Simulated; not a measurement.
# AlN (P6_3mc): V_N-Cd_Al, q = 0

One charge state (0) of a complex in AlN (P6_3mc), run in a cell of 72 host atoms with 1 site emptied and Cd put on another atom's site.

Main program and level: unnamed code; plane-wave PAW DFT, r2SCAN; relaxation and single points of a defect supercell.

**1. Starting point**

The cell holds 71 atoms: 35 Al, 35 N and 1 Cd. Its edges and angles: a = 9.320 Å, b = 9.320 Å, c = 9.956 Å, α = 90.0°, β = 90.0°, γ = 120.0°. It derives from AlN (space group P6_3mc). Nearest the centre at fractional (0.667, 0.500, 0.470): Cd57 at 0.94 Å, Al33 at 2.37 Å, N63 at 2.37 Å, Al26 at 2.39 Å, N66 at 2.39 Å, N58 at 2.39 Å, Al34 at 2.39 Å, N59 at 2.92 Å.

As a file:

```xyz
71
Lattice="9.3196 0.0000 0.0000 -4.6598 8.0710 0.0000 0.0000 0.0000 9.9565" Properties=species:S:1:pos:R:3 pbc="T T T"
Al    1.5533    0.8968    2.4852
Al    0.0000    1.7936    4.9743
N     1.5533    0.8968    4.3848
N     0.0000    1.7936    1.8957
Al    1.5533    0.8968    7.4634
Al    0.0000    1.7936    9.9525
N     1.5533    0.8968    9.3631
N     0.0000    1.7936    6.8739
Al    0.0000    3.5871    2.4852
Al   -1.5533    4.4839    4.9743
N     0.0000    3.5871    4.3848
N    -1.5533    4.4839    1.8957
Al    0.0000    3.5871    7.4634
Al   -1.5533    4.4839    9.9525
N     0.0000    3.5871    9.3631
N    -1.5533    4.4839    6.8739
Al   -1.5533    6.2774    2.4852
Al   -3.1065    7.1742    4.9743
N    -1.5533    6.2774    4.3848
N    -3.1065    7.1742    1.8957
Al   -1.5533    6.2774    7.4634
Al   -3.1065    7.1742    9.9525
N    -1.5533    6.2774    9.3631
N    -3.1065    7.1742    6.8739
Al    4.6598    0.8968    2.4852
Al    3.1065    1.7936    4.9743
N     4.6598    0.8968    4.3848
N     3.1065    1.7936    1.8957
Al    4.6598    0.8968    7.4634
Al    3.1065    1.7936    9.9525
N     4.6598    0.8968    9.3631
N     3.1065    1.7936    6.8739
Al    3.1065    3.5871    2.4852
Al    1.5533    4.4839    4.9743
N     1.5533    4.4839    1.8957
Al    3.1065    3.5871    7.4634
Al    1.5533    4.4839    9.9525
N     3.1065    3.5871    9.3631
N     1.5533    4.4839    6.8739
Al    1.5533    6.2774    2.4852
Al    0.0000    7.1742    4.9743
N     1.5533    6.2774    4.3848
N     0.0000    7.1742    1.8957
Al    1.5533    6.2774    7.4634
Al    0.0000    7.1742    9.9525
N     1.5533    6.2774    9.3631
N     0.0000    7.1742    6.8739
Al    7.7663    0.8968    2.4852
Al    6.2130    1.7936    4.9743
N     7.7663    0.8968    4.3848
N     6.2130    1.7936    1.8957
Al    7.7663    0.8968    7.4634
Al    6.2130    1.7936    9.9525
N     7.7663    0.8968    9.3631
N     6.2130    1.7936    6.8739
Al    6.2130    3.5871    2.4852
Cd    4.6598    4.4839    4.9743
N     6.2130    3.5871    4.3848
N     4.6598    4.4839    1.8957
Al    6.2130    3.5871    7.4634
Al    4.6598    4.4839    9.9525
N     6.2130    3.5871    9.3631
N     4.6598    4.4839    6.8739
Al    4.6598    6.2774    2.4852
Al    3.1065    7.1742    4.9743
N     4.6598    6.2774    4.3848
N     3.1065    7.1742    1.8957
Al    4.6598    6.2774    7.4634
Al    3.1065    7.1742    9.9525
N     4.6598    6.2774    9.3631
N     3.1065    7.1742    6.8739
```

The host's dielectric constants go in as inputs: (4.49, 4.49, 4.72) for the electrons alone, (8.15, 8.15, 9.65) with the ions, computed on the host (DFPT, PBEsol, on the r2SCAN cell), and a cell off the functional's own equilibrium shifts the ionic part.

The cell's shortest repeat is 9.3 Å.

The run is spin-polarised, with the moment locked to 2 μB.

**2. Relaxation, r2SCAN**

Each atom starts 0.05 Å or so off its site in a random direction: a symmetric start keeps its symmetry, and would miss off-centre moves and Jahn–Teller distortions. Forces are taken at one point at (¼, ¼, ¼). The moment is locked at 2 μB to get this spin state; other moments, where tried, are runs of their own.

The input, q0_M2.relax/input.yaml:

```yaml
crystal:
  lattice:
    - [3.10652185, 3.0e-08, 0.0]
    - [-1.55326095, 2.69032682, 0.0]
    - [0.0, 0.0, 4.97823886]
  atoms:
    - { symbol: Al, position: [0.66666667, 0.33333333, 0.49920333] }
    - { symbol: Al, position: [0.33333333, 0.66666667, 0.99920333] }
    - { symbol: "N", position: [0.66666667, 0.33333333, 0.88079667] }
    - { symbol: "N", position: [0.33333333, 0.66666667, 0.38079667] }
  supercell: [3, 3, 2]
  defects: [{ vacancy: 34 }, { substitution: { at: 57, symbol: Cd } }]
basis:
  ecutwfc: 500
  xc_grid: 2
hamiltonian:
  xc: r2scan
  pseudopotentials: { kind: paw, paw: { folder: soft_1 } }
kpoints:
  mp_grid: { grid: [1, 1, 1], shift: [0.25, 0.25, 0.25] }
magnetization:
  spin_polarized: true
  initial_magnetization: 2
  spin_locking: { lock_magnetization: hard }
scf:
  occupations: { method: fixed }
  max_iter: 80
output:
  forces: true
  charged_corrections:
    epsilon: [4.49, 4.49, 4.72]
    static_epsilon: [8.15, 8.15, 9.65]
    defect_position: [0.666667, 0.5, 0.47]
relax:
  f_tol: 0.02
  max_steps: 80
  random_displacement: { amplitude: 0.05, seed: 3998 }
checkpoint:
  write: "../q0_M2.relax.run"
  compress: false
  write_wavefunctions: true
  write_every: 100000
```

Launch:

```
$ dft run input.yaml --threads 8 --pin off --max-ram 15073MiB --backend cpu --events-out ev --progress --plain --runs-dir out
```

Numbers of over 12 decimals in the logs are rounded to 6 here.

What it wrote:

```text
[... repeated set-up lines and file paths are left out, and long positions are rounded to six places ...]
Warning: This run holds its total moment fixed (magnetization.spin_locking.lock_magnetization: hard) and mixes its density by anderson or broyden (scf.mixing.algorithm, typed or taken by auto). [...]
Engine: dft, aarch64-unknown-linux-gnu
Pseudopotentials: kind: paw
Pseudopotential: Al, paw, valence charge 3, recommended cutoff 500 eV (meta_gga), soft_1/Al.paw
Pseudopotential: N, paw, valence charge 5, recommended cutoff 500 eV (meta_gga), soft_1/N.paw
Pseudopotential: Cd, paw, valence charge 20, recommended cutoff 500 eV (meta_gga), soft_1/Cd.paw
Functional definition: r2SCAN
  parameter k0 = 0.174
  parameter k1 = 0.065
  parameter a1 = 4.9479
  exchange = r2scan_x(k0 = k0, k1 = k1, a1 = a1)
  correlation = r2scan_c
Crystal: 71 atoms, lattice volume = 748.907 Å³
Basis set: ecut = 500 eV, 18913 PW (Γ), exchange–correlation on 144×144×150 points (8 copies of the dense FFT grid, shifted against one another)
Bands: 222, of which v1, the nominal top of the filled ones, is band 150 counted from 1 (149 counted from 0)
Symmetry: 1 space group operations
k-points: 1
Non-local potential: Al, projectors of the file, l = 0: 2, l = 1: 2, l = 2: 1
Non-local potential: N, projectors of the file, l = 0: 2, l = 1: 2, l = 2: 1
Non-local potential: Cd, projectors of the file, l = 0: 3, l = 1: 2, l = 2: 2, l = 3: 1
PAW form: soft (Blöchl's): semilocal exchange-correlation on the pseudo side does not see the compensation charge
PAW frozen core: Al, regenerated for the run's functional (the file was generated under x = pbe(κ = 0.804, μ = 0.219515), c = pbe(β = 0.066725))
PAW frozen core: N, regenerated for the run's functional (the file was generated under x = pbe(κ = 0.804, μ = 0.219515), c = pbe(β = 0.066725))
PAW frozen core: Cd, regenerated for the run's functional (the file was generated under x = pbe(κ = 0.804, μ = 0.219515), c = pbe(β = 0.066725))
PAW one-centre angular grid: Al, 302 points (default); XC on 160 Gauss nodes
PAW one-centre angular grid: N, 302 points (default); XC on 160 Gauss nodes
PAW one-centre angular grid: Cd, 590 points (default); XC on 160 Gauss nodes
Initial density: superposition of atomic densities (chi_scale 0.1, normalization cell, long waves kept (reshape's long-wave potential 0.60 eV rms))
Starting moments: Σ|m| = 2 μB on 71 of 71 sites
Initial wavefunctions: pseudopotential atomic-orbital guess
Functional: x = r2scan, c = r2scan; τ floored in thin density (d = 2e-4 eV/Å³)
SCF iter   1: F=—  HF=-40790.788592 eV  |F-HF|=—  |Δ(HF+E_count)|=         —  Δρ=6.69e-2 (↑6.62e-2 ↓6.69e-2)  dr2=1.69e2  dr2_τ=4.67e0  dr2_m=1.46e-1  M=2.000 μB ∫|m|=2.008 μB  β_m=1.20  ethr=3.10e-3  ⟨swp⟩=4.0  Hψ=1420  notcnv=0  defer=138
preconditioner: auto → Resta (q_TF=auto, 2.342 Å⁻¹)  ε∞=3.3  [insulator: Δε(μ)=0.229 eV  Ē_g=15.296 eV  n_scr=162 (ndim 8)  ℏωp=23.2 eV  f_vac=0.000  ε∞_Penn≈3.3]
spin=Collinear: Resta preconditioning applied to the charge; magnetization (m = ρ↑ − ρ↓) channel mixes plain (no charge-response kernel on spin).
SCF iter   2: F=—  HF=-40757.943646 eV  |F-HF|=—  |Δ(HF+E_count)|=    3.28e1  Δρ=3.44e-2 (↑3.44e-2 ↓3.44e-2)  dr2=4.66e1  dr2_τ=3.70e-1  dr2_m=5.65e-3  M=2.000 μB ∫|m|=2.114 μB  β_m=1.20  ethr=3.10e-3  ⟨swp⟩=3.0  Hψ=774  notcnv=0  defer=139  κ⁻¹=1.0e0(r=1)
SCF iter   3: F=—  HF=-40752.905436 eV  |F-HF|=—  |Δ(HF+E_count)|=    5.04e0  Δρ=1.75e-2 (↑1.75e-2 ↓1.74e-2)  dr2=5.94e0  dr2_τ=5.99e-2  dr2_m=1.90e-2  M=2.000 μB ∫|m|=2.125 μB  β_m=1.20  ethr=3.10e-3  ⟨swp⟩=3.0  Hψ=691  notcnv=0  defer=139  κ⁻¹=6.4e-2(r=2)
SCF iter   4: F=—  HF=-40753.666294 eV  |F-HF|=—  |Δ(HF+E_count)|=   7.61e-1  Δρ=1.20e-2 (↑1.20e-2 ↓1.18e-2)  dr2=2.30e0  dr2_τ=3.01e-2  dr2_m=1.19e-2  M=2.000 μB ∫|m|=2.119 μB  β_m=1.20  ethr=1.98e-3  ⟨swp⟩=3.0  Hψ=502  notcnv=0  defer=139  κ⁻¹=8.1e-3(r=3)
SCF iter   5: F=—  HF=-40753.656632 eV  |F-HF|=—  |Δ(HF+E_count)|=   9.66e-3  Δρ=3.98e-3 (↑3.81e-3 ↓3.98e-3)  dr2=3.78e-1  dr2_τ=4.74e-1  dr2_m=1.33e-2  M=2.000 μB ∫|m|=2.169 μB  β_m=1.20  ethr=7.68e-4  ⟨swp⟩=3.5  Hψ=614  notcnv=0  defer=139  κ⁻¹=2.2e-3(r=4)
SCF iter   6: F=—  HF=-40753.993991 eV  |F-HF|=—  |Δ(HF+E_count)|=   3.37e-1  Δρ=3.13e-3 (↑3.13e-3 ↓2.68e-3)  dr2=2.72e-1  dr2_τ=5.91e-3  dr2_m=4.01e-3  M=2.000 μB ∫|m|=2.131 μB  β_m=1.20  ethr=1.26e-4  ⟨swp⟩=3.0  Hψ=536  notcnv=0  defer=140  κ⁻¹=1.1e-3(r=5)
SCF iter   7: F=—  HF=-40754.019490 eV  |F-HF|=—  |Δ(HF+E_count)|=   2.55e-2  Δρ=2.29e-3 (↑2.29e-3 ↓1.87e-3)  dr2=1.76e-1  dr2_τ=1.16e-3  dr2_m=7.40e-4  M=2.000 μB ∫|m|=2.115 μB  β_m=1.20  ethr=9.07e-5  ⟨swp⟩=3.5  Hψ=538  notcnv=0  defer=140  κ⁻¹=2.6e-4(r=6)
SCF iter   8: F=—  HF=-40753.999066 eV  |F-HF|=—  |Δ(HF+E_count)|=   2.04e-2  Δρ=1.31e-3 (↑1.05e-3 ↓1.31e-3)  dr2=5.33e-2  dr2_τ=1.97e-4  dr2_m=4.06e-4  M=2.000 μB ∫|m|=2.120 μB  β_m=1.20  ethr=5.86e-5  ⟨swp⟩=3.0  Hψ=684  notcnv=0  defer=140  κ⁻¹=1.4e-4(r=7)
SCF iter   9: F=—  HF=-40754.001745 eV  |F-HF|=—  |Δ(HF+E_count)|=   2.68e-3  Δρ=5.08e-4 (↑4.82e-4 ↓5.08e-4)  dr2=7.70e-3  dr2_τ=3.97e-5  dr2_m=4.83e-4  M=2.000 μB ∫|m|=2.120 μB  β_m=1.20  ethr=1.78e-5  ⟨swp⟩=3.0  Hψ=535  notcnv=0  defer=140  κ⁻¹=4.7e-5(r=8)
SCF iter  10: F=—  HF=-40754.007712 eV  |F-HF|=—  |Δ(HF+E_count)|=   5.97e-3  Δρ=3.99e-4 (↑3.99e-4 ↓2.40e-4)  dr2=3.20e-3  dr2_τ=1.42e-5  dr2_m=2.69e-4  M=2.000 μB ∫|m|=2.115 μB  β_m=1.20  ethr=2.57e-6  ⟨swp⟩=3.0  Hψ=710  notcnv=0  defer=140  κ⁻¹=4.6e-5(r=8)
SCF iter  11: F=—  HF=-40754.009600 eV  |F-HF|=—  |Δ(HF+E_count)|=   1.89e-3  Δρ=3.22e-4 (↑3.22e-4 ↓1.56e-4)  dr2=2.08e-3  dr2_τ=6.55e-6  dr2_m=1.35e-4  M=2.000 μB ∫|m|=2.116 μB  β_m=1.20  ethr=1.07e-6  ⟨swp⟩=3.0  Hψ=568  notcnv=0  defer=140  κ⁻¹=9.2e-5(r=8)
SCF iter  12: F=—  HF=-40754.010117 eV  |F-HF|=—  |Δ(HF+E_count)|=   5.17e-4  Δρ=2.12e-4 (↑2.12e-4 ↓1.19e-4)  dr2=9.90e-4  dr2_τ=2.86e-6  dr2_m=5.08e-5  M=2.000 μB ∫|m|=2.118 μB  β_m=1.20  ethr=6.95e-7  ⟨swp⟩=2.5  Hψ=532  notcnv=0  defer=140  κ⁻¹=4.3e-5(r=8)
SCF iter  13: F=—  HF=-40754.010310 eV  |F-HF|=—  |Δ(HF+E_count)|=   1.93e-4  Δρ=7.44e-5 (↑7.44e-5 ↓6.72e-5)  dr2=1.40e-4  dr2_τ=6.90e-7  dr2_m=9.36e-6  M=2.000 μB ∫|m|=2.118 μB  β_m=1.20  ethr=3.30e-7  ⟨swp⟩=3.0  Hψ=607  notcnv=0  defer=140  κ⁻¹=1.6e-4(r=8)
SCF iter  14: F=—  HF=-40754.010422 eV  |F-HF|=—  |Δ(HF+E_count)|=   1.12e-4  Δρ=5.28e-5 (↑5.28e-5 ↓3.25e-5)  dr2=5.96e-5  dr2_τ=2.24e-7  dr2_m=3.97e-6  M=2.000 μB ∫|m|=2.118 μB  β_m=1.20  ethr=4.68e-8  ⟨swp⟩=2.5  Hψ=608  notcnv=0  defer=140  κ⁻¹=1.2e-4(r=8)
[...]
relax step   5: F+E_penalty+E_count = -40758.64147607 eV  Δ(F+E_penalty+E_count) = -1.943e-2 eV  max|allowed force component| = 6.858e-2 eV/Å  Δτ_max = 0.0253 Å  (7 SCF iters, dr2 threshold 8.12e-6 eV, accepted)
relax step   6: F+E_penalty+E_count = -40758.64341822 eV  Δ(F+E_penalty+E_count) = -1.942e-3 eV  max|allowed force component| = 3.132e-2 eV/Å  Δτ_max = 0.0077 Å  (9 SCF iters, accepted)
SCF iter   1: F=—  HF=-40758.644368 eV  |F-HF|=—  |Δ(HF+E_count)|=         —  Δρ=2.03e-4 (↑2.03e-4 ↓1.63e-4)  dr2=9.20e-4  dr2_τ=8.80e-4  dr2_m=3.73e-5  M=2.000 μB ∫|m|=2.123 μB  β_m=1.20  ethr=3.84e-6  ⟨swp⟩=5.0  Hψ=862  notcnv=0  defer=140
SCF iter   2: F=—  HF=-40758.644649 eV  |F-HF|=—  |Δ(HF+E_count)|=   2.81e-4  Δρ=1.52e-4 (↑1.52e-4 ↓1.27e-4)  dr2=6.03e-4  dr2_τ=1.99e-6  dr2_m=5.61e-6  M=2.000 μB ∫|m|=2.123 μB  β_m=1.20  ethr=3.07e-7  ⟨swp⟩=2.0  Hψ=764  notcnv=0  defer=140  κ⁻¹=1.0e0(r=1)
SCF iter   3: F=—  HF=-40758.644616 eV  |F-HF|=—  |Δ(HF+E_count)|=   3.21e-5  Δρ=9.67e-5 (↑9.67e-5 ↓9.28e-5)  dr2=2.91e-4  dr2_τ=1.06e-6  dr2_m=1.63e-7  M=2.000 μB ∫|m|=2.123 μB  β_m=1.20  ethr=2.01e-7  ⟨swp⟩=2.0  Hψ=533  notcnv=0  defer=138  κ⁻¹=8.6e-2(r=2)
SCF iter   4: F=—  HF=-40758.644602 eV  |F-HF|=—  |Δ(HF+E_count)|=   1.42e-5  Δρ=5.12e-5 (↑3.41e-5 ↓5.12e-5)  dr2=4.98e-5  dr2_τ=2.46e-7  dr2_m=1.47e-6  M=2.000 μB ∫|m|=2.123 μB  β_m=1.20  ethr=9.69e-8  ⟨swp⟩=2.0  Hψ=530  notcnv=0  defer=136  κ⁻¹=1.3e-2(r=3)
SCF iter   5: F=—  HF=-40758.644079 eV  |F-HF|=—  |Δ(HF+E_count)|=   5.23e-4  Δρ=1.29e-5 (↑1.24e-5 ↓1.29e-5)  dr2=4.68e-6  dr2_τ=3.68e-8  dr2_m=5.30e-8  M=2.000 μB ∫|m|=2.123 μB  β_m=1.20  ethr=1.66e-8  ⟨swp⟩=2.5  Hψ=568  notcnv=0  defer=138  κ⁻¹=1.3e-3(r=4)
SCF iter   6: F=—  HF=-40758.644080 eV  |F-HF|=—  |Δ(HF+E_count)|=   7.36e-7  Δρ=7.07e-6 (↑7.07e-6 ↓6.94e-6)  dr2=1.30e-6  dr2_τ=8.36e-9  dr2_m=1.81e-8  M=2.000 μB ∫|m|=2.123 μB  β_m=1.20  ethr=1.56e-9  ⟨swp⟩=2.0  Hψ=530  notcnv=0  defer=138  κ⁻¹=6.4e-4(r=5)
SCF iter   7: F=—  HF=-40758.644080 eV  |F-HF|=—  |Δ(HF+E_count)|=   3.91e-7  Δρ=3.47e-6 (↑3.36e-6 ↓3.47e-6)  dr2=2.35e-7  dr2_τ=2.18e-9  dr2_m=3.35e-9  M=2.000 μB ∫|m|=2.123 μB  β_m=1.20  ethr=4.33e-10  ⟨swp⟩=2.0  Hψ=530  notcnv=0  defer=138  κ⁻¹=1.2e-4(r=6)
SCF iter   8: F=-40758.644080 eV  HF=-40758.644080 eV  |F-HF|=2.04e-8  |Δ(HF+E_count)|=   1.59e-7  Δρ=1.35e-6 (↑1.35e-6 ↓1.35e-6)  dr2=3.62e-8  dr2_τ=3.54e-10  dr2_m=4.86e-10  M=2.000 μB ∫|m|=2.123 μB  ethr=3.33e-11  ⟨swp⟩=3.5  Hψ=1051  notcnv=0
SCF 7 converged in 8 iterations: F = -40758.644080 eV  dr2 = 3.62e-8
relax step   7: F+E_penalty+E_count = -40758.64408038 eV  Δ(F+E_penalty+E_count) = -6.622e-4 eV  max|allowed force component| = 1.609e-2 eV/Å  Δτ_max = 0.0071 Å  (8 SCF iters, accepted)
NSCF: frozen V_eff on 1 k-points
the band table was solved once a step of the walk had ended and its energy, with any forces and stress, was formed, with the checks that follow a solve (2398 applications of the Hamiltonian). They found nothing against the state; [...]
iter 1 solved again at ethr=1.21e-11 eV; its pass at ethr=3.10e-3 eV (dr2=3.63e-8 eV) is discarded
SCF iter   1: F=—  HF=-40758.644080 eV  |F-HF|=—  |Δ(HF+E_count)|=         —  Δρ=1.36e-6 (↑1.36e-6 ↓1.35e-6)  dr2=3.63e-8  dr2_τ=3.54e-10  dr2_m=4.86e-10  M=2.000 μB ∫|m|=2.123 μB  β_m=1.20  ethr=1.21e-11  ⟨swp⟩=1.0  Hψ=1238  notcnv=0
SCF iter   2: F=-40758.644080 eV  HF=-40758.644080 eV  |F-HF|=1.38e-8  |Δ(HF+E_count)|=   1.21e-8  Δρ=9.95e-7 (↑9.95e-7 ↓9.67e-7)  dr2=2.07e-8  dr2_τ=1.63e-10  dr2_m=5.16e-11  M=2.000 μB ∫|m|=2.123 μB  ethr=1.21e-11  ⟨swp⟩=2.5  Hψ=859  notcnv=0
SCF 8 converged in 2 iterations: F = -40758.644080 eV  dr2 = 2.07e-8
NSCF: frozen V_eff on 1 k-points
the band table was solved once a step of the walk had ended and its energy, with any forces and stress, was formed, with the checks that follow a solve (1577 applications of the Hamiltonian). They found nothing against the state; [...]
SCF converged after 2 iterations
Stability not checked: this state was not tested for a lower state beside it, because the mixer in use, unlike msr1, does not test its closes by its own steps (another_mixer; see scf.mixing.algorithm and scf.lower_state_search)
Magnetization: 2.0000 μB (151.0000 up, 149.0000 down)
Absolute magnetization: 2.1357 μB (∫|ρ↑−ρ↓|, with the PAW one-centre terms)
Spin contamination: 0.0086 ħ² per cell (⟨S²⟩ above its minimum at these occupations)
Per-site moments (μB) at R_I (Å): [(8.783224046657132e-5, 0.777200), (7.037097080741557e-5, 0.777490), (0.047989, 0.761260), [... 68 left out ...]
Free energy (F): -40758.644080 eV
Harris-Foulkes:  -40758.644080 eV  (|F-HF|=1.38e-8)
Internal energy: -40758.644080 eV  (E = F + TS)
E sigma→0 (E₀):  -40758.644080 eV
Fermi energy:    9.618328 (↑ 10.611290, ↓ 7.425773) eV
--- Per-component energies (eV) ---
  E_band       = -65.841944
  E_kinetic    = 5969.881710
  E_local      = -11998.118721  (includes V_loc(G=0)·N_el)
  E_nonlocal   = 1650.851148
  E_hartree    = 4930.864255
  E_xc         = -3521.316805
  E_vxc        = -4346.382345  (∫ρ·V_xc dr)
  E_paw        = -25295.651986  (= ΣΔE_a)
  E_vpaw       = -1439.040313  (= ΣTr[D̂ρ^β])
  E_aug_tail   = 0.000322  (compensation charges beyond the density's cutoff)
  E_vtau       = 235.238014  (kinetic-family band-sum trace: ∫τ·v_τ [+ j·A + Jᵃ·Aᵃ] dr)
  E_ewald      = -12491.450687
  E_core_change = -3.703316  (= ΣΔE_core)
  E_smearing   = -0.000000  (= −TS)
  E_closure    = 0.000000  (closes the sum)
  Σ components = -40758.644080   (vs F -40758.644080, Δ=0.00e0)
--- Forces (eV/Å), atoms counted from 1 ---
  atom   1  Al     0.00053760    -0.00199516    -0.00152048
  atom   2  Al    -0.00276070    -0.00173118     0.00093909
  [... 23 atoms left out ...]
  atom  26  Al     0.00604912     0.00186190     0.00285736
  [... 6 atoms left out ...]
  atom  33  Al    -0.01211369     0.00616963     0.00344171
  atom  34  Al     0.01610901     0.00519072    -0.00691326
  [... 1 atom left out ...]
  atom  36  Al    -0.00110367    -0.00430858    -0.00417088
  [... 20 atoms left out ...]
  atom  57  Cd     0.00285141    -0.00051273     0.00745600
  atom  58  N     -0.01144768     0.00137388    -0.00042129
  atom  59  N      0.00630188    -0.00587256     0.00685721
  [... 3 atoms left out ...]
  atom  63  N     -0.00332209     0.00192522    -0.00433176
  atom  64  Al    -0.00194216    -0.00080487     0.00574028
  [... 1 atom left out ...]
  atom  66  N     -0.00407631    -0.00545440    -0.00739119
  [... 5 atoms left out ...]
  max |Σ_I F_I| component: 6.65e-3 eV/Å
--- Band table (eV) ---
  k-point 0 ↑: bands = ["-96.1472", "-56.3546", "-56.2777", "-56.2497", [... 214 left out ...] "17.9518", "18.0480", "18.0929", "18.1772"]
  k-point 0 ↓: bands = ["-96.0929", "-56.2807", "-56.2615", "-56.1925", [... 214 left out ...] "17.9931", "18.1023", "18.1579", "18.2399"]
--- Relaxed structure (7 steps of the walk, 7 accepted, 0 SCFs on fresh bases) ---
  F+E_penalty+E_count = -40758.64408038 eV   max|allowed force component| = 1.609e-2 eV/Å
  atoms:
    - { symbol: Al, position: [0.223895, 0.112542, 0.250641] }
    - { symbol: Al, position: [0.110648, 0.221262, 0.500100] }
    [... 23 atoms left out ...]
    - { symbol: Al, position: [0.431479, 0.210028, 0.514121] }
    [... 6 atoms left out ...]
    - { symbol: Al, position: [0.568311, 0.454302, 0.223586] }
    - { symbol: Al, position: [0.436140, 0.554452, 0.509185] }
    [... 1 atom left out ...]
    - { symbol: Al, position: [0.550732, 0.440596, 0.754596] }
    [... 20 atoms left out ...]
    - { symbol: Cd, position: [0.739435, 0.536827, 0.482479] }
    - { symbol: N, position: [0.897586, 0.433819, 0.432669] }
    - { symbol: N, position: [0.791859, 0.562337, 0.179698] }
    [... 3 atoms left out ...]
    - { symbol: N, position: [0.771356, 0.551361, 0.707354] }
    - { symbol: Al, position: [0.893264, 0.782701, 0.246810] }
    [... 1 atom left out ...]
    - { symbol: N, position: [0.898672, 0.799495, 0.432085] }
    [... 5 atoms left out ...]
```

Run time: 97 s. Hardware: 8 threads of Arm Neoverse V2, shared host; peak memory 2.8 GiB.

Step by step:

| step | energy less that of the first step (eV) | largest force component (eV/Å) |
| --- | --- | --- |
| 1 | 0.0000 | 6.1776 |
| 2 | -3.5012 | 2.0404 |
| 3 | -4.5610 | 0.5525 |
| 4 | -4.6116 | 0.3328 |
| 5 | -4.6310 | 0.0686 |
| 6 | -4.6330 | 0.0313 |
| 7 | -4.6336 | 0.0161 |

The atoms that moved most (Å, from the sites as typed, ahead of the random displacement, the mean shift of all atoms taken out):

| atom | dx | dy | dz | length |
| --- | --- | --- | --- | --- |
| Cd57 | -0.268 | -0.149 | -0.172 | 0.351 |
| Al33 | 0.075 | 0.082 | -0.260 | 0.283 |
| N66 | -0.008 | 0.178 | -0.084 | 0.197 |
| Al26 | -0.062 | -0.096 | 0.143 | 0.183 |
| N58 | 0.132 | -0.083 | -0.078 | 0.175 |
| N63 | -0.038 | -0.031 | 0.168 | 0.175 |
| N59 | 0.101 | 0.057 | -0.108 | 0.159 |
| Al34 | -0.070 | -0.006 | 0.094 | 0.118 |

The largest force component ends at 0.0161 eV/Å, within the tolerance of 0.02 eV/Å. The energy fell by 4.63 eV, counted from the randomly displaced start.

Neighbours of the ideal centre at the end:

| atom | distance (Å) |
| --- | --- |
| Cd57 | 0.600 |
| Al34 | 2.473 |
| N63 | 2.510 |
| Al26 | 2.525 |
| N58 | 2.545 |
| N66 | 2.564 |
| Al33 | 2.579 |
| Al36 | 2.984 |

(Continued in part 2 of 2.)

[Logs are printed without paths, hosts, clocks, repeated set-up lines and the standing remarks that a program may print on its own settings, such as how far it seeks lower states.]

[Hosts, paths, dates, database ids (printed as entryN), source tags and the programs' standing remarks are cut or masked in the printed files.]

[A defect's name tells the site on which it was built; relaxed atoms can leave that site.]

[For some hosts the program warned that the k-mesh of the response run may be too coarse for force constants and the static dielectric constant; such warnings are not shown here.]
